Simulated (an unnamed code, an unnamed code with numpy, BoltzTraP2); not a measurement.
## GaN: Seebeck coefficient, 300 K against p-type doping, fitted and tested on a withheld row

System: GaN, 1 Ga and 1 N in the cell, space group Fm-3m. Cell as run: a = 2.956, b = 2.956, c = 2.956 Å, angles 60.0, 60.0, 60.0°, 2 atoms. From the study “Carriers in GaN”.

Method: DFT LDA, scalar-relativistic, plane waves, PAW (unnamed code). Settings shared by all rows: cutoff 420 eV. Semilocal functionals usually give gaps that are too small, and light masses that are too light along with them. Spin–orbit coupling is left out, which can shift and split bands of the heavier elements.

Boltzmann transport in rigid bands with a constant relaxation time, without phonon drag. Mean of the diagonal.

Results; the value marked ? is withheld:

```
p-type doping (cm⁻³)  Seebeck coefficient, 300 K (μV/K)
            1.000e17                              924.5
            1.000e18                              726.4
            3.000e18                              631.7
            1.000e19                              528.2
            3.000e19                              434.0
            1.000e20                                  ?
            3.000e20                              242.5
            1.000e21                              155.2
```

Q: Choose a law, fit it, and give the withheld Seebeck coefficient, 300 K (p-type doping = 1.000e20 cm⁻³).

**Law.** For a non-degenerate semiconductor the Seebeck coefficient moves by (k/e) ln 10 = 198 μV/K for each decade of carriers, a straight line in log10 n. Only rows with |S| over 200 μV/K (a picked bound, near the onset of degeneracy) and past any maximum of |S| are used. In symbols, S = c0 + c1 log10 n, with Seebeck coefficient, 300 K in μV/K.

**Fit.** Least squares on 6 rows: the means are 18.7385 for log10 n and 581.217 for the value; the sums about the means are Sxx = 7.27229 and Sxy = -1428.66. So c1 = Sxy/Sxx = -196.452 and c0 = 581.217 − c1 × 18.7385 = 4262.44.

```
p-type doping (cm⁻³)  log10 n  computed     fit  computed − fit
            1.000e17       17     924.5  922.76            1.74
            1.000e18       18     726.4  726.30            0.10
            3.000e18   18.477     631.7  632.60           -0.90
            1.000e19       19     528.2  529.85           -1.65
            3.000e19   19.477     434.0  436.14           -2.14
            3.000e20   20.477     242.5  239.69            2.81
```

The slope is -196 μV/K a decade, 99 % of the non-degenerate 198.

**Prediction.** At p-type doping = 1.000e20 cm⁻³, log10 n = 20, so the law predicts 333.40 μV/K. The computed value is 332.1 μV/K, 1.30 below the prediction (0.4 % of it). The row lies between fitted rows, so this is an interpolation. The miss is smaller than the rms residual of the fit, 1.78.

Wall times in the study that this comes from, which may hold more runs than are used here (unnamed code, LDA, GaN, 2 atoms, cutoff 420 eV), all on 2 threads of Intel Xeon 6975P-C (Granite Rapids), shared host:

| run | k-mesh | dense mesh | runs | wall time |
| --- | --- | --- | --- | --- |
| SCF | 8×8×8 | – | 1 | 0.33 s |
| cell relaxation | 8×8×8 | – | 1 | 1.3 s |
| cell relaxation | 12×12×12 | – | 1 | 1.7 s |
| cell relaxation | 14×14×14 | – | 3 | 1.1 to 1.3 s each |
| SCF, dense-mesh levels and bands, from a saved state | 14×14×14 | 24×24×24 | 1 | 1.9 s |
| SCF and states at listed k-points, from a saved state | 14×14×14 | – | 3 | 0.75 to 0.97 s each |

[Launcher and loader lines and one remark on files are left out of these logs.]

[Logs are printed without paths, hosts, clocks, repeated set-up lines and the standing remarks that a program may print on its own settings, such as how far it seeks lower states.]

[Hosts, paths, dates, database ids (printed as entryN), source tags and the programs' standing remarks are cut or masked in the printed files.]
